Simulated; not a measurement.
# Moving the knobs of a GW run on BaTiO3 (Pm-3m)

Aim: change settings of a G0W0 run on BaTiO3 (Pm-3m) and see what moves.

Main program and level: unnamed code; G0W0 on PBE, plane waves, PAW.

## (1) Starting point

It takes space group Pm-3m (No. 221, cubic). Conventional cell: a = 4.006 Å, b = 4.006 Å, c = 4.006 Å, α = 90.00°, β = 90.00°, γ = 90.00°. Ba has 12 O at 2.83 Å nearest. Ti has 6 O at 2.00 Å nearest. O has 2 Ti at 2.00 Å and 4 Ba at 2.83 Å nearest. Farther neighbours and most contacts between anions are not listed.

As a file:

```cif
data_structure
_symmetry_space_group_name_H-M 'Pm-3m'
_symmetry_Int_Tables_number 221
_cell_length_a 4.0060
_cell_length_b 4.0060
_cell_length_c 4.0060
_cell_angle_alpha 90.000
_cell_angle_beta 90.000
_cell_angle_gamma 90.000
_cell_volume 64.29
loop_
_atom_site_label
_atom_site_type_symbol
_atom_site_symmetry_multiplicity
_atom_site_Wyckoff_symbol
_atom_site_fract_x
_atom_site_fract_y
_atom_site_fract_z
_atom_site_occupancy
Ba1 Ba 1 b 0.50000 0.50000 0.50000 1
Ti1 Ti 1 a 0.00000 0.00000 0.00000 1
O1 O 3 d 0.50000 0.00000 0.00000 1
```

The cell and positions come from the Crystallography Open Database and are kept as given unless a step says otherwise. Spin-orbit coupling is left out unless a step names it. The default PAW set here is soft_1. Its files were made with PBE.

## (2) The base run: 4×4×4 mesh, 236 empty bands, screening to 138 eV

Now the one-shot GW correction: screening in the RPA, then the self-energy of the levels asked for.

The input, input.yaml:

```yaml
crystal:
  lattice:
    - [4.006, 0.0, 0.0]
    - [0.0, 4.006, 0.0]
    - [0.0, 0.0, 4.006]
  atoms:
    - { symbol: Ba, position: [0.5, 0.5, 0.5] }
    - { symbol: Ti, position: [0.0, 0.0, 0.0] }
    - { symbol: O, position: [0.5, 0.0, 0.0] }
    - { symbol: O, position: [0.0, 0.5, 0.0] }
    - { symbol: O, position: [0.0, 0.0, 0.5] }
kpoints:
  mp_grid: { grid: [4, 4, 4] }
hamiltonian:
  xc: pbe
  pseudopotentials: { kind: paw, paw: { folder: "./paw" } }
scf:
  occupations: { method: fixed }
gw:
  n_empty_bands: 236
  ecut_chi: 138
  qp_bands: [v2, c2]
  qp_kpoints: band_edges
  screening: { model: contour_deformation }
```

On the command line:

```bash
$ dft run input.yaml --threads 3 --pin off --max-ram 92160MiB --backend cuda --events-out ev --progress --plain --runs-dir out --devices 1 --max-vram 13GiB
```

Numbers of over 12 decimals in the logs are rounded to 6 here.

Log:

```text
GPUs: using 1 of 1 available (devices: 1).
Engine: dft, x86_64-unknown-linux-gnu
Pseudopotentials: kind: paw
Pseudopotential: Ba, paw, valence charge 10, recommended cutoff 420 eV (normal), <dir>
Pseudopotential: Ti, paw, valence charge 12, recommended cutoff 420 eV (normal), <dir>
Pseudopotential: O, paw, valence charge 6, recommended cutoff 420 eV (normal), <dir>
Functional definition: PBE
  parameter kappa = 0.804
  parameter beta = 0.066725
  exchange = pbe_x(kappa = kappa, mu = beta*pi^2/3)
  correlation = pbe_c(beta = beta)
device memory: the entry about to start is reckoned to put 0.6 GiB on a device that reports 74.3 GiB free (of which the cap on the GPU budget leaves the run 13.0 GiB)
GPU FFT provider: cuFFT
GPU libraries: cuBLAS 13.8.2, cuFFT 12.4.0, cuSOLVER 12.3.4
Crystal: 5 atoms, lattice volume = 64.288 Å³
Basis set: ecut = 420 eV, 1237 PW (Γ)
Bands: 25, of which v1, the nominal top of the filled ones, is band 20 counted from 1 (19 counted from 0)
Symmetry: 48 space group operations
Space group: Pm-3m (ITA 221), of the structure as read, at distance tolerance 4.0e-5 Å
k-points: 10 of 64
Non-local potential: Ba, projectors of the file, l = 0: 3, l = 1: 2, l = 2: 2, l = 3: 2
Non-local potential: Ti, projectors of the file, l = 0: 3, l = 1: 2, l = 2: 3, l = 3: 1
Non-local potential: O, projectors of the file, l = 0: 2, l = 1: 2, l = 2: 1
PAW form: soft (Blöchl's): semilocal exchange-correlation on the pseudo side does not see the compensation charge
PAW one-centre angular grid: Ba, 194 points (default); XC on 64 Gauss nodes
PAW one-centre angular grid: Ti, 590 points (default); XC on 64 Gauss nodes
PAW one-centre angular grid: O, 110 points (default); XC on 64 Gauss nodes
Initial density: superposition of atomic densities (chi_scale 0.1, normalization cell, long waves kept (reshape's long-wave potential 0.00 eV rms))
Initial wavefunctions: pseudopotential atomic-orbital guess
GPU buffer pool allocated for 19683 grid points (all kernels)
GPU transforms: local potential and band sums: pruned to the plane-wave sphere, on 27×27×27
Functional: x = pbe(κ = 0.804, μ = 0.219515), c = pbe(β = 0.066725)
SCF iter   1: F=—  HF=-10160.049957 eV  |F-HF|=—  |Δ(HF+E_count)|=         —  Δρ=5.09e-2  dr2=2.06e0  ethr=3.10e-3  ⟨swp⟩=4.5  Hψ=957  notcnv=0  defer=17
preconditioner: auto → Resta (q_TF=auto, 2.521 Å⁻¹)  ε∞=5.8  [insulator: Δε(μ)=2.348 eV  Ē_g=11.561 eV  n_scr=18 (ndim 8)  ℏωp=25.4 eV  f_vac=0.000  ε∞_Penn≈5.8]
SCF iter   2: F=—  HF=-10159.753018 eV  |F-HF|=—  |Δ(HF+E_count)|=   2.97e-1  Δρ=2.44e-2  dr2=4.40e-1  ethr=3.10e-3  ⟨swp⟩=3.1  Hψ=526  notcnv=0  defer=11
SCF iter   3: F=—  HF=-10159.723390 eV  |F-HF|=—  |Δ(HF+E_count)|=   2.96e-2  Δρ=1.23e-2  dr2=1.18e-1  ethr=1.10e-3  ⟨swp⟩=2.0  Hψ=430  notcnv=0  defer=20
[...]
E_xc         = -532.782574
  E_vxc        = -552.554998  (∫ρ·V_xc dr)
  E_paw        = -6722.302124  (= ΣΔE_a)
  E_vpaw       = -340.441592  (= ΣTr[D̂ρ^β])
  E_aug_tail   = 0.002149  (compensation charges beyond the density's cutoff)
  E_ewald      = -2818.406203
  E_smearing   = -0.000000  (= −TS)
  E_closure    = -0.000000  (closes the sum)
  Σ components = -10159.715939   (vs F -10159.715939, Δ=0.00e0)
--- Band table (eV; the first three rows and the last of 10) ---
  k-point 0: bands = [... 16 lower, 9.1355, 10.1341, 10.1341, 10.1341, 12.0283, 12.0283, 12.0283, 14.1698, ... 1 higher]
  k-point 1: bands = [... 16 lower, 8.7298, 9.0479, 9.8070, 9.8070, 12.0900, 12.9724, 12.9724, 14.1722, ... 1 higher]
  k-point 2: bands = [... 16 lower, 8.4306, 8.4306, 9.5693, 9.5693, 12.1541, 13.7397, 13.7397, 14.1745, ... 1 higher]
  k-point 9: bands = [... 16 lower, 7.8966, 10.2372, 10.2372, 10.2372, 14.4133, 14.4133, 14.4133, 17.0654, ... 1 higher]
--- G₀W₀: contour deformation, 7 samples at zero and on the imaginary axis and 1 off it, 64 q-points, 236 empty bands' worth ---
  eigenvalues of the whole cell's RPA ε∞ on this k-mesh (on a slab, of 1 + 4πα/V) = 7.0049, 7.0049, 7.0049; static W/v taken at q = 0 is 0.142757
  bands read: the sum over 256 bands ends inside a degenerate multiplet in 3 slots, whose members it reads at an even weight; the widest, k=0: bands 256 to 258 (counted from 1) at 1/3 each
  gw.qp_kpoints: band_edges: 9 of 10 stored k-points solved, in 1 pass; an edge of the gap read off the rows below is read off those points alone
    valence top: of the k-points left out ik 6 came nearest to being solved in a further pass, in band 20 (counted from 1, as in the quasiparticle table): it holds the edge there only if its correction is more favourable than any solved in that band by at least 0.582 eV; those differ by 0.055 eV
    conduction bottom: of the k-points left out ik 6 came nearest to being solved in a further pass, in band 21 (counted from 1, as in the quasiparticle table): it holds the edge there only if its correction is more favourable than any solved in that band by at least 1.385 eV; those differ by 0.053 eV
    ik  band        ε_KS         Σx   Σc(E_QP)       V_xc       Z   E_QP_lin       E_QP  E_QP is
     0    19     10.1341   -26.0321     4.4739   -21.2782  0.7173     9.8524     9.8541  root
     0    20     10.1341   -26.0321     4.4739   -21.2782  0.7173     9.8524     9.8541  root
     0    21     12.0283   -12.6294    -6.5678   -20.2840  0.7258    13.1443    13.1152  root
     0    22     12.0283   -12.6294    -6.5678   -20.2840  0.7258    13.1443    13.1152  root
     1    19      9.8070   -25.6946     4.4290   -20.9726  0.7146     9.5120     9.5140  root
     1    20      9.8070   -25.6946     4.4290   -20.9726  0.7146     9.5120     9.5140  root
     1    21     12.0900   -12.7517    -6.6616   -20.5201  0.7231    13.2277    13.1967  root
     1    22     12.9724   -14.1585    -6.5241   -21.7815  0.7028    14.1071    14.0712  root
[...]
9    19     10.2372   -25.8486     4.8019   -20.7734  0.7062     9.9622     9.9640  root
     9    20     10.2372   -25.8486     4.8019   -20.7734  0.7062     9.9622     9.9640  root
     9    21     14.4133   -14.7030    -7.8675   -23.7019  0.6549    15.6048    15.5446  root
     9    22     14.4133   -14.7030    -7.8675   -23.7019  0.6549    15.6048    15.5446  root
[key lines of the parts left out:]
SCF converged after 8 iterations
Free energy (F): -10159.715939 eV
Fermi energy:    10.237247 eV
```

Elapsed: 21 s, on 1 × NVIDIA H100 80GB HBM3 (shared by 6 runs) with 3 threads of AMD EPYC 7R13 (Zen 3), shared host; peak memory 1.2 GiB.

Numbers from this step:

| Quantity | Value |
| --- | --- |
| bands summed | 256 |
| RPA ε∞ on this mesh (eigenvalues) | 7.005, 7.005, 7.005 |
| plane waves in the screening matrix | 251 |
| q-points in the mesh | 64 |
| G0W0 gap on the mesh | 3.151 eV |
| k of the valence top | -0.5, -0.5, -0.5 |
| k of the conduction bottom | 0, 0, 0 |
| starting gap on the mesh | 1.791 eV |
| Z at the valence top | 0.7062 |
| Z at the conduction bottom | 0.7258 |
| least direct G0W0 gap on the computed points | 3.261 eV |

The gap on the mesh goes from 1.79 eV to 3.15 eV, a correction of +1.36 eV. Between the two edge states, bare exchange in place of the xc potential would open the gap by 12.73 eV, and correlation takes back 11.37 eV.

## (3) Variant: larger pair-density box

input.yaml, as its differences from that of step 2:

```diff
@@ -19,4 +19,4 @@
 gw:
-  n_empty_bands: 236
-  ecut_chi: 138
+  n_empty_bands: 145
+  ecut_chi: 100
   qp_bands: [v2, c2]
@@ -24 +24,2 @@
   screening: { model: contour_deformation }
+  ecutfock_ratio: 2
```

Log:

```text
GPUs: using 1 of 1 available (devices: 1).
[...]
GPU FFT provider: cuFFT
GPU libraries: cuBLAS 13.8.2, cuFFT 12.4.0, cuSOLVER 12.3.4
Crystal: 5 atoms, lattice volume = 64.288 Å³
Basis set: ecut = 420 eV, 1237 PW (Γ)
Bands: 25, of which v1, the nominal top of the filled ones, is band 20 counted from 1 (19 counted from 0)
[... 1 set-up line as in the run before ...]
[...]
k-points: 10 of 64
[...]
GPU buffer pool allocated for 19683 grid points (all kernels)
[...]
SCF iter   1: F=—  HF=-10160.049957 eV  |F-HF|=—  |Δ(HF+E_count)|=         —  Δρ=5.09e-2  dr2=2.06e0  ethr=3.10e-3  ⟨swp⟩=4.5  Hψ=957  notcnv=0  defer=17
[...]
SCF iter   8: F=-10159.715939 eV  HF=-10159.715939 eV  |F-HF|=4.77e-8  |Δ(HF+E_count)|=   1.09e-6  Δρ=9.41e-6  dr2=7.39e-8  ethr=2.50e-10  ⟨swp⟩=6.9  Hψ=1171  notcnv=0
SCF 1 converged in 8 iterations: F = -10159.715939 eV  dr2 = 7.39e-8
[...]
NSCF: frozen V_eff on 10 k-points, pencils in batches of 32, up to order 100
[...]
NSCF: frozen V_eff on 10 k-points
G₀W₀ screening: q 1/10
[... further progress lines ...]
SCF converged after 8 iterations
Free energy (F): -10159.715939 eV
[...]
Internal energy: -10159.715939 eV  (E = F + TS)
E sigma→0 (E₀):  -10159.715939 eV
Fermi energy:    10.237247 eV
[...]
--- Band table (eV; the first three rows and the last of 10) ---
  k-point 0: bands = [... 16 lower, 9.1355, 10.1341, 10.1341, 10.1341, 12.0283, 12.0283, 12.0283, 14.1698, ... 1 higher]
  k-point 1: bands = [... 16 lower, 8.7298, 9.0479, 9.8070, 9.8070, 12.0900, 12.9724, 12.9724, 14.1722, ... 1 higher]
  k-point 2: bands = [... 16 lower, 8.4306, 8.4306, 9.5693, 9.5693, 12.1541, 13.7397, 13.7397, 14.1745, ... 1 higher]
  k-point 9: bands = [... 16 lower, 7.8966, 10.2372, 10.2372, 10.2372, 14.4133, 14.4133, 14.4133, 17.0654, ... 1 higher]
[...]
0    19     10.1341   -26.0321     4.6372   -21.2782  0.7209    10.0172    10.0175  root
     0    20     10.1341   -26.0321     4.6372   -21.2782  0.7209    10.0172    10.0175  root
     0    21     12.0283   -12.6294    -6.4160   -20.2840  0.7280    13.3062    13.2670  root
     0    22     12.0283   -12.6294    -6.4160   -20.2840  0.7280    13.3062    13.2670  root
     1    19      9.8070   -25.6946     4.5876   -20.9726  0.7181     9.6722     9.6726  root
     1    20      9.8070   -25.6946     4.5876   -20.9726  0.7181     9.6722     9.6726  root
     1    21     12.0900   -12.7517    -6.5083   -20.5201  0.7254    13.3917    13.3500  root
     1    22     12.9724   -14.1585    -6.3606   -21.7815  0.7056    14.2840    14.2347  root
[...]
9    19     10.2372   -25.8486     4.9522   -20.7734  0.7098    10.1139    10.1142  root
     9    20     10.2372   -25.8486     4.9522   -20.7734  0.7098    10.1139    10.1142  root
     9    21     14.4133   -14.7030    -7.6966   -23.7019  0.6588    15.7997    15.7155  root
     9    22     14.4133   -14.7030    -7.6966   -23.7019  0.6588    15.7997    15.7155  root
```

The job ended after 23 s (1 × NVIDIA H100 80GB HBM3 (shared by 6 runs) with 3 threads; peak memory 1.1 GiB).

The G0W0 gap on the mesh is 3.153 eV.

Against the base:

| setting | base | variant |
| --- | --- | --- |
| empty bands | 236 | 145 |
| screening cutoff (eV) | 138 | 100 |
| ecutfock ratio | - | 2 |

| quantity | variant | base |
| --- | --- | --- |
| starting gap on the mesh | 1.791 | 1.791 |
| G0W0 gap on the mesh | 3.153 | 3.151 |
| least direct G0W0 gap on the computed points | 3.250 | 3.261 |
| Z at the valence top | 0.710 | 0.706 |
| Z at the conduction bottom | 0.728 | 0.726 |

## (4) Summary of results

| Quantity | Value |
| --- | --- |
| base | 3.15 eV, 21 s |
| larger pair-density box | 3.15 eV, 23 s |

**Reading.** Larger pair-density box: the gap moves by +0.002 eV. The variant differs from the base in empty bands, screening cutoff and ecutfock ratio together, so the change can't be laid to one of them. All runs here use a coarse mesh and modest cutoffs; they test settings and are not final values. The 4×4×4 mesh is coarse for this cell (its supercell is 16 Å along the shortest edge). The RPA ε∞ on it, from the PBE start, is 7.00; such meshes misread the long-range screening, most where the gap is narrow. This is the ideal cubic cell; many perovskites, halides above all, are cubic only on average, and local tilts or off-centring can widen the gap. The many-body steps are scalar-relativistic: spin-orbit coupling is not in them.

[Paths, hosts, dates, memory and timing lines, banners, echoed tables and standing remarks are left out of the program output.]

[Logs are printed without paths, hosts, clocks, repeated set-up lines and the standing remarks that a program may print on its own settings, such as how far it seeks lower states.]

[Runs of the session that timed out or met a known fault of the program may be left out.]

[Cells called generated may have been cut or substituted from an entry of the Crystallography Open Database or the Materials Project.]

[Hosts, paths, dates, database ids (printed as entryN), source tags and the programs' standing remarks are cut or masked in the printed files.]
